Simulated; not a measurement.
# HfO2 (P2_1/c): Si_O, q = −2

Aim: the structure, spin and electronic states of Si_O in HfO2 (P2_1/c) with charge −2. The model is a cell of 96 host atoms with 1 O taken out and 1 Si put in.

Program: an electronic-structure code. Level of theory: plane-wave PAW DFT, r2SCAN; relaxation and single points of a defect supercell at fixed charge in a uniform background. Results are calculated unless marked as measured.

**1. The starting structure**

The cell holds 96 atoms: 32 Hf, 63 O and 1 Si. Its edges and angles: a = 10.229 Å, b = 10.363 Å, c = 10.593 Å, α = 90.0°, β = 99.5°, γ = 90.0°. It derives from HfO2 (space group P2_1/c). Nearest the centre at fractional (0.535, 0.583, 0.422): Si84 at 0.00 Å, Hf73 at 2.04 Å, Hf2 at 2.05 Å, Hf88 at 2.14 Å, O91 at 2.53 Å, O22 at 2.57 Å, O81 at 2.79 Å, O93 at 2.79 Å. The cell carries charge −2.

Screening for the image-charge correction: ε∞ = principal values (4.68, 5.06, 5.10), ε0 = principal values (15.30, 19.46, 21.76), computed on the host (DFPT, PBEsol, on the r2SCAN cell), and a cell off the functional's own equilibrium shifts the ionic part.

The cell's shortest repeat is 10.2 Å.

**2. Relaxing the atoms, r2SCAN**

Each atom starts 0.05 Å or so off its site in a random direction. Forces are taken at one point at (¼, ¼, ¼). The cell holds 2 electrons more than the neutral one, with a uniform background that keeps it neutral on the whole.

qm2.relax/input.yaml reads:

```yaml
crystal:
  lattice:
    - [10.22945049, 0.0, 0.00878192]
    - [0.0, 10.36262867, 0.0]
    - [-1.7504376, 0.0, 10.44767514]
  atoms:
    - { symbol: Hf, position: [0.13808867, 0.22908642, 0.35413071] }
    - { symbol: Hf, position: [0.36191133, 0.47908642, 0.39586929] }
    - { symbol: Hf, position: [0.36191133, 0.27091358, 0.14586929] }
[... 1 atom line left out ...]
    - { symbol: O, position: [0.22399849, 0.37118579, 0.48921096] }
[... 2 atom lines left out ...]
    - { symbol: O, position: [0.22399849, 0.37881421, 0.23921096] }
[... 1 atom line left out ...]
    - { symbol: O, position: [0.46502867, 0.41673768, 0.07786839] }
    - { symbol: O, position: [0.46502867, 0.33326232, 0.32786839] }
[... 3 atom lines left out ...]
    - { symbol: Hf, position: [0.36191133, 0.27091358, 0.64586929] }
[... 6 atom lines left out ...]
    - { symbol: O, position: [0.46502867, 0.41673768, 0.57786839] }
[... 2 atom lines left out ...]
    - { symbol: Hf, position: [0.13808867, 0.72908642, 0.35413071] }
    - { symbol: Hf, position: [0.36191133, 0.97908642, 0.39586929] }
    - { symbol: Hf, position: [0.36191133, 0.77091358, 0.14586929] }
    - { symbol: Hf, position: [0.13808867, 0.52091358, 0.10413071] }
    - { symbol: O, position: [0.22399849, 0.87118579, 0.48921096] }
    - { symbol: O, position: [0.27600151, 0.62118579, 0.26078904] }
    - { symbol: O, position: [0.27600151, 0.62881421, 0.01078904] }
    - { symbol: O, position: [0.22399849, 0.87881421, 0.23921096] }
[... 1 atom line left out ...]
    - { symbol: O, position: [0.46502867, 0.91673768, 0.07786839] }
    - { symbol: O, position: [0.46502867, 0.83326232, 0.32786839] }
[... 3 atom lines left out ...]
    - { symbol: Hf, position: [0.36191133, 0.77091358, 0.64586929] }
    - { symbol: Hf, position: [0.13808867, 0.52091358, 0.60413071] }
[... 1 atom line left out ...]
    - { symbol: O, position: [0.27600151, 0.62118579, 0.76078904] }
    - { symbol: O, position: [0.27600151, 0.62881421, 0.51078904] }
[... 2 atom lines left out ...]
    - { symbol: O, position: [0.46502867, 0.91673768, 0.57786839] }
[... 2 atom lines left out ...]
    - { symbol: Hf, position: [0.63808867, 0.22908642, 0.35413071] }
    - { symbol: Hf, position: [0.86191133, 0.47908642, 0.39586929] }
[... 2 atom lines left out ...]
    - { symbol: O, position: [0.72399849, 0.37118579, 0.48921096] }
[... 2 atom lines left out ...]
    - { symbol: O, position: [0.72399849, 0.37881421, 0.23921096] }
[... 6 atom lines left out ...]
    - { symbol: Hf, position: [0.86191133, 0.27091358, 0.64586929] }
    - { symbol: Hf, position: [0.63808867, 0.02091358, 0.60413071] }
[... 3 atom lines left out ...]
    - { symbol: O, position: [0.72399849, 0.37881421, 0.73921096] }
[... 1 atom line left out ...]
    - { symbol: O, position: [0.96502867, 0.41673768, 0.57786839] }
[... 2 atom lines left out ...]
    - { symbol: Hf, position: [0.63808867, 0.72908642, 0.35413071] }
[... 2 atom lines left out ...]
    - { symbol: Hf, position: [0.63808867, 0.52091358, 0.10413071] }
    - { symbol: O, position: [0.72399849, 0.87118579, 0.48921096] }
    - { symbol: O, position: [0.77600151, 0.62118579, 0.26078904] }
[... 1 atom line left out ...]
    - { symbol: O, position: [0.72399849, 0.87881421, 0.23921096] }
    - { symbol: O, position: [0.53497133, 0.66673768, 0.17213161] }
[... 2 atom lines left out ...]
    - { symbol: Si, position: [0.53497133, 0.58326232, 0.42213161] }
    - { symbol: Hf, position: [0.63808867, 0.72908642, 0.85413071] }
[... 1 atom line left out ...]
    - { symbol: Hf, position: [0.86191133, 0.77091358, 0.64586929] }
    - { symbol: Hf, position: [0.63808867, 0.52091358, 0.60413071] }
[... 1 atom line left out ...]
    - { symbol: O, position: [0.77600151, 0.62118579, 0.76078904] }
    - { symbol: O, position: [0.77600151, 0.62881421, 0.51078904] }
    - { symbol: O, position: [0.72399849, 0.87881421, 0.73921096] }
    - { symbol: O, position: [0.53497133, 0.66673768, 0.67213161] }
[... 2 atom lines left out ...]
    - { symbol: O, position: [0.53497133, 0.58326232, 0.92213161] }
  host:
    repeats: [2, 2, 2]
    atoms:
      - { symbol: Hf, position: [0.27617734, 0.45817284, 0.70826142] }
      - { symbol: Hf, position: [0.72382266, 0.95817284, 0.79173858] }
      # ... 10 more atoms of the perfect host
total_charge: -2
basis:
  ecutwfc: 500
  xc_grid: 2
hamiltonian:
  xc: r2scan
  pseudopotentials: { kind: paw, paw: { folder: soft_1 } }
kpoints:
  mp_grid: { grid: [1, 1, 1], shift: [0.25, 0.25, 0.25] }
scf:
  occupations: { method: fixed }
  max_iter: 100
output:
  forces: true
  charged_corrections:
    epsilon: [[5.04, 0.0, 0.14], [0.0, 5.06, 0.0], [0.14, 0.0, 4.74]]
    static_epsilon: [[21.35, 0.0, 1.58], [0.0, 19.46, 0.0], [1.58, 0.0, 15.71]]
    defect_position: [0.534971, 0.583262, 0.422132]
relax:
  f_tol: 0.02
  max_steps: 80
  random_displacement: { amplitude: 0.05, seed: 5695 }
checkpoint:
  write: "../qm2.relax.run"
  compress: false
  write_wavefunctions: true
  write_every: 100000
```

Launch:

```sh
> dft run input.yaml --threads 32 --pin off --max-ram 56524MiB --backend cuda --events-out ev --progress --plain --runs-dir out --max-vram 78GiB
```

Numbers of over 12 decimals in the logs are rounded to 6 here.

The log of the run:

```text
[... repeated set-up lines and file paths are left out, and long positions are rounded to six places ...]
Engine: dft, aarch64-unknown-linux-gnu
Pseudopotentials: kind: paw
Pseudopotential: Hf, paw, valence charge 26, recommended cutoff 500 eV (meta_gga), soft_1/Hf.paw
Pseudopotential: O, paw, valence charge 6, recommended cutoff 500 eV (meta_gga), soft_1/O.paw
Pseudopotential: Si, paw, valence charge 4, recommended cutoff 500 eV (meta_gga), soft_1/Si.paw
Functional definition: r2SCAN
  parameter k0 = 0.174
  parameter k1 = 0.065
  parameter a1 = 4.9479
  exchange = r2scan_x(k0 = k0, k1 = k1, a1 = a1)
  correlation = r2scan_c
[...]
Crystal: 96 atoms, lattice volume = 1107.655 Å³
Basis set: ecut = 500 eV, 28081 PW (Γ), exchange–correlation on 150×160×160 points (8 copies of the dense FFT grid, shifted against one another)
Bands: 730, of which v1, the nominal top of the filled ones, is band 608 counted from 1 (607 counted from 0)
Symmetry: 1 space group operations
k-points: 1
Non-local potential: Hf, projectors of the file, l = 0: 3, l = 1: 2, l = 2: 2, l = 3: 3
Non-local potential: O, projectors of the file, l = 0: 2, l = 1: 2, l = 2: 1
Non-local potential: Si, projectors of the file, l = 0: 2, l = 1: 2, l = 2: 1
PAW form: soft (Blöchl's): semilocal exchange-correlation on the pseudo side does not see the compensation charge
PAW frozen core: Hf, regenerated for the run's functional (the file was generated under x = pbe(κ = 0.804, μ = 0.219515), c = pbe(β = 0.066725))
PAW frozen core: O, regenerated for the run's functional (the file was generated under x = pbe(κ = 0.804, μ = 0.219515), c = pbe(β = 0.066725))
PAW frozen core: Si, regenerated for the run's functional (the file was generated under x = pbe(κ = 0.804, μ = 0.219515), c = pbe(β = 0.066725))
PAW one-centre angular grid: Hf, 974 points (default); XC on 224 Gauss nodes
PAW one-centre angular grid: O, 302 points (default); XC on 160 Gauss nodes
PAW one-centre angular grid: Si, 302 points (default); XC on 160 Gauss nodes
Initial density: superposition of atomic densities (chi_scale 0.1, normalization cell, long waves kept (reshape's long-wave potential 0.41 eV rms))
Initial wavefunctions: pseudopotential atomic-orbital guess
[...]
Functional: x = r2scan, c = r2scan; τ floored in thin density (d = 2e-4 eV/Å³)
SCF iter   1: F=—  HF=-540108.930548 eV  |F-HF|=—  |Δ(HF+E_count)|=         —  Δρ=8.87e-2  dr2=1.22e2  dr2_τ=5.55e0  ethr=3.10e-3  ⟨swp⟩=5.0  Hψ=2148  notcnv=0  defer=118
preconditioner: auto → Resta (q_TF=auto, 2.771 Å⁻¹)  ε∞=4.7  [insulator: Δε(μ)=1.253 eV  Ē_g=19.791 eV  n_scr=414 (ndim 8)  ℏωp=37.9 eV  f_vac=0.007  ε∞_Penn≈4.7]
SCF iter   2: F=—  HF=-540092.853645 eV  |F-HF|=—  |Δ(HF+E_count)|=    1.61e1  Δρ=4.48e-2  dr2=2.83e1  dr2_τ=1.53e0  ethr=3.10e-3  ⟨swp⟩=4.0  Hψ=1434  notcnv=0  defer=116
[...]
SCF iter  11: F=-540089.840738 eV  HF=-540089.840743 eV  |F-HF|=4.51e-6  |Δ(HF+E_count)|=   1.44e-5  Δρ=1.88e-5  dr2=4.62e-6  dr2_τ=4.45e-7  ethr=8.22e-10  ⟨swp⟩=3.0  Hψ=3157  notcnv=0
SCF 1 converged in 11 iterations: F = -540089.840738 eV  dr2 = 4.62e-6
  greatest PAW one-centre occupation: 0.999 electrons in one spin orbital (limit 2), on the Hf atom at site 26 (counted from 0), in its partial waves of l = 3
relax step   1: F+E_penalty+E_count = -540089.84073811 eV  Δ(F+E_penalty+E_count) = +0.000e0 eV  max|allowed force component| = 6.561e0 eV/Å  Δτ_max = 0.0000 Å  (11 SCF iters, dr2 threshold 1.00e-5 eV, accepted)
[... the SCF cycles and remarks between the steps are left out from here to the last step ...]
relax step   2: F+E_penalty+E_count = -540095.33729788 eV  Δ(F+E_penalty+E_count) = -5.497e0 eV  max|allowed force component| = 2.032e0 eV/Å  Δτ_max = 0.1948 Å  (7 SCF iters, dr2 threshold 1.00e-4 eV, accepted)
relax step   3: F+E_penalty+E_count = -540097.07396111 eV  Δ(F+E_penalty+E_count) = -1.737e0 eV  max|allowed force component| = 1.104e0 eV/Å  Δτ_max = 0.1964 Å  (7 SCF iters, dr2 threshold 1.00e-4 eV, accepted)
relax step   4: F+E_penalty+E_count = -540097.64736618 eV  Δ(F+E_penalty+E_count) = -5.734e-1 eV  max|allowed force component| = 7.477e-1 eV/Å  Δτ_max = 0.1927 Å  (6 SCF iters, dr2 threshold 1.00e-4 eV, accepted)
relax step   5: F+E_penalty+E_count = -540098.06139318 eV  Δ(F+E_penalty+E_count) = -4.140e-1 eV  max|allowed force component| = 8.019e-1 eV/Å  Δτ_max = 0.2000 Å  (6 SCF iters, dr2 threshold 1.00e-4 eV, accepted)
relax step   6: F+E_penalty+E_count = -540098.41418367 eV  Δ(F+E_penalty+E_count) = -3.528e-1 eV  max|allowed force component| = 4.344e-1 eV/Å  Δτ_max = 0.1951 Å  (6 SCF iters, dr2 threshold 1.00e-4 eV, accepted)
relax step   7: F+E_penalty+E_count = -540098.62433178 eV  Δ(F+E_penalty+E_count) = -2.101e-1 eV  max|allowed force component| = 2.618e-1 eV/Å  Δτ_max = 0.2000 Å  (7 SCF iters, dr2 threshold 5.54e-5 eV, accepted)
relax step   8: F+E_penalty+E_count = -540098.56202188 eV  Δ(F+E_penalty+E_count) = +6.231e-2 eV  max|allowed force component| = 1.156e0 eV/Å  Δτ_max = 0.1577 Å  (7 SCF iters, dr2 threshold 2.01e-5 eV, rejected (line search))
relax step   9: F+E_penalty+E_count = -540098.66982124 eV  Δ(F+E_penalty+E_count) = -4.549e-2 eV  max|allowed force component| = 1.960e-1 eV/Å  Δτ_max = 0.0761 Å  (10 SCF iters, accepted)
relax step  10: F+E_penalty+E_count = -540098.69404155 eV  Δ(F+E_penalty+E_count) = -2.422e-2 eV  max|allowed force component| = 2.507e-1 eV/Å  Δτ_max = 0.0672 Å  (6 SCF iters, dr2 threshold 1.40e-5 eV, accepted)
relax step  11: F+E_penalty+E_count = -540098.71017219 eV  Δ(F+E_penalty+E_count) = -1.613e-2 eV  max|allowed force component| = 1.369e-1 eV/Å  Δτ_max = 0.0620 Å  (6 SCF iters, dr2 threshold 3.52e-5 eV, accepted)
relax step  12: F+E_penalty+E_count = -540098.71756136 eV  Δ(F+E_penalty+E_count) = -7.389e-3 eV  max|allowed force component| = 6.117e-2 eV/Å  Δτ_max = 0.0292 Å  (6 SCF iters, dr2 threshold 5.58e-6 eV, accepted)
relax step  13: F+E_penalty+E_count = -540098.71939787 eV  Δ(F+E_penalty+E_count) = -1.837e-3 eV  max|allowed force component| = 3.579e-2 eV/Å  Δτ_max = 0.0155 Å  (6 SCF iters, dr2 threshold 7.48e-7 eV, accepted)
relax step  14: F+E_penalty+E_count = -540098.71977854 eV  Δ(F+E_penalty+E_count) = -3.807e-4 eV  max|allowed force component| = 3.026e-2 eV/Å  Δτ_max = 0.0081 Å  (7 SCF iters, accepted)
[...]
relax step  15: F+E_penalty+E_count = -540098.72005029 eV  Δ(F+E_penalty+E_count) = -2.718e-4 eV  max|allowed force component| = 9.096e-3 eV/Å  Δτ_max = 0.0025 Å  (6 SCF iters, accepted)
[...]
SCF converged after 2 iterations
[...]
- { symbol: Hf, position: [0.363071, 0.769002, 0.645360] }
    - { symbol: Hf, position: [0.134836, 0.520536, 0.605462] }
    - { symbol: O, position: [0.226330, 0.870550, 0.989499] }
    - { symbol: O, position: [0.277088, 0.621238, 0.761153] }
    - { symbol: O, position: [0.274425, 0.627404, 0.510412] }
    - { symbol: O, position: [0.225708, 0.878725, 0.739523] }
    - { symbol: O, position: [0.037625, 0.670556, 0.673137] }
    - { symbol: O, position: [0.464777, 0.917580, 0.579317] }
    - { symbol: O, position: [0.464382, 0.830796, 0.830869] }
    - { symbol: O, position: [0.035654, 0.583109, 0.919912] }
    - { symbol: Hf, position: [0.623942, 0.243420, 0.355903] }
    - { symbol: Hf, position: [0.853554, 0.481746, 0.397973] }
    - { symbol: Hf, position: [0.863845, 0.272475, 0.147362] }
    - { symbol: Hf, position: [0.637066, 0.028322, 0.106557] }
    - { symbol: O, position: [0.737743, 0.356852, 0.503534] }
    - { symbol: O, position: [0.771686, 0.127251, 0.263706] }
    - { symbol: O, position: [0.775847, 0.130075, 0.012114] }
    - { symbol: O, position: [0.733562, 0.376354, 0.237389] }
    - { symbol: O, position: [0.535100, 0.179648, 0.169521] }
    - { symbol: O, position: [0.963603, 0.420771, 0.078902] }
    - { symbol: O, position: [0.966449, 0.333095, 0.331362] }
    - { symbol: O, position: [0.541307, 0.075701, 0.418950] }
    - { symbol: Hf, position: [0.638964, 0.232116, 0.855197] }
    - { symbol: Hf, position: [0.859053, 0.480608, 0.896966] }
    - { symbol: Hf, position: [0.865508, 0.267765, 0.650331] }
    - { symbol: Hf, position: [0.639163, 0.021471, 0.604149] }
    - { symbol: O, position: [0.722926, 0.371828, 0.990566] }
    - { symbol: O, position: [0.776066, 0.121666, 0.763518] }
    - { symbol: O, position: [0.779681, 0.124068, 0.516569] }
    - { symbol: O, position: [0.723748, 0.378781, 0.742455] }
    - { symbol: O, position: [0.536897, 0.170661, 0.668775] }
    - { symbol: O, position: [0.964765, 0.420480, 0.583925] }
    - { symbol: O, position: [0.965306, 0.332008, 0.832630] }
    - { symbol: O, position: [0.536666, 0.082607, 0.920431] }
    - { symbol: Hf, position: [0.652169, 0.740869, 0.347921] }
    - { symbol: Hf, position: [0.860609, 0.986946, 0.396986] }
    - { symbol: Hf, position: [0.860023, 0.772663, 0.142595] }
    - { symbol: Hf, position: [0.633203, 0.523842, 0.112513] }
    - { symbol: O, position: [0.727592, 0.873716, 0.491862] }
    - { symbol: O, position: [0.793108, 0.630260, 0.257312] }
    - { symbol: O, position: [0.776178, 0.629580, 0.008720] }
    - { symbol: O, position: [0.728555, 0.889073, 0.237430] }
    - { symbol: O, position: [0.551948, 0.699912, 0.142030] }
    - { symbol: O, position: [0.964701, 0.919928, 0.077686] }
    - { symbol: O, position: [0.964636, 0.838022, 0.327590] }
    - { symbol: Si, position: [0.562761, 0.520562, 0.351866] }
    - { symbol: Hf, position: [0.638353, 0.726652, 0.856275] }
    - { symbol: Hf, position: [0.861083, 0.979671, 0.896958] }
    - { symbol: Hf, position: [0.862615, 0.772775, 0.647862] }
    - { symbol: Hf, position: [0.635495, 0.516654, 0.601411] }
    - { symbol: O, position: [0.722460, 0.873040, 0.988891] }
    - { symbol: O, position: [0.777590, 0.622649, 0.762271] }
    - { symbol: O, position: [0.783600, 0.634430, 0.516059] }
    - { symbol: O, position: [0.724176, 0.879820, 0.740758] }
    - { symbol: O, position: [0.537070, 0.669070, 0.667882] }
    - { symbol: O, position: [0.967785, 0.917854, 0.579652] }
    - { symbol: O, position: [0.966541, 0.834010, 0.831204] }
    - { symbol: O, position: [0.535951, 0.576868, 0.917368] }
```

Elapsed: 18 s, on 1 × NVIDIA GB200 with 32 threads of Arm Neoverse V2, shared host; peak memory 2.7 GiB; 61 s of CPU time.

(Part 1 of 2 ends here.)

[Logs are printed without paths, hosts, clocks, repeated set-up lines and the standing remarks that a program may print on its own settings, such as how far it seeks lower states.]

[Hosts, paths, dates, database ids (printed as entryN), source tags and the programs' standing remarks are cut or masked in the printed files.]

[A defect's name tells the site on which it was built; relaxed atoms can leave that site.]

[For some hosts the program warned that the k-mesh of the response run may be too coarse for force constants and the static dielectric constant; such warnings are not shown here.]
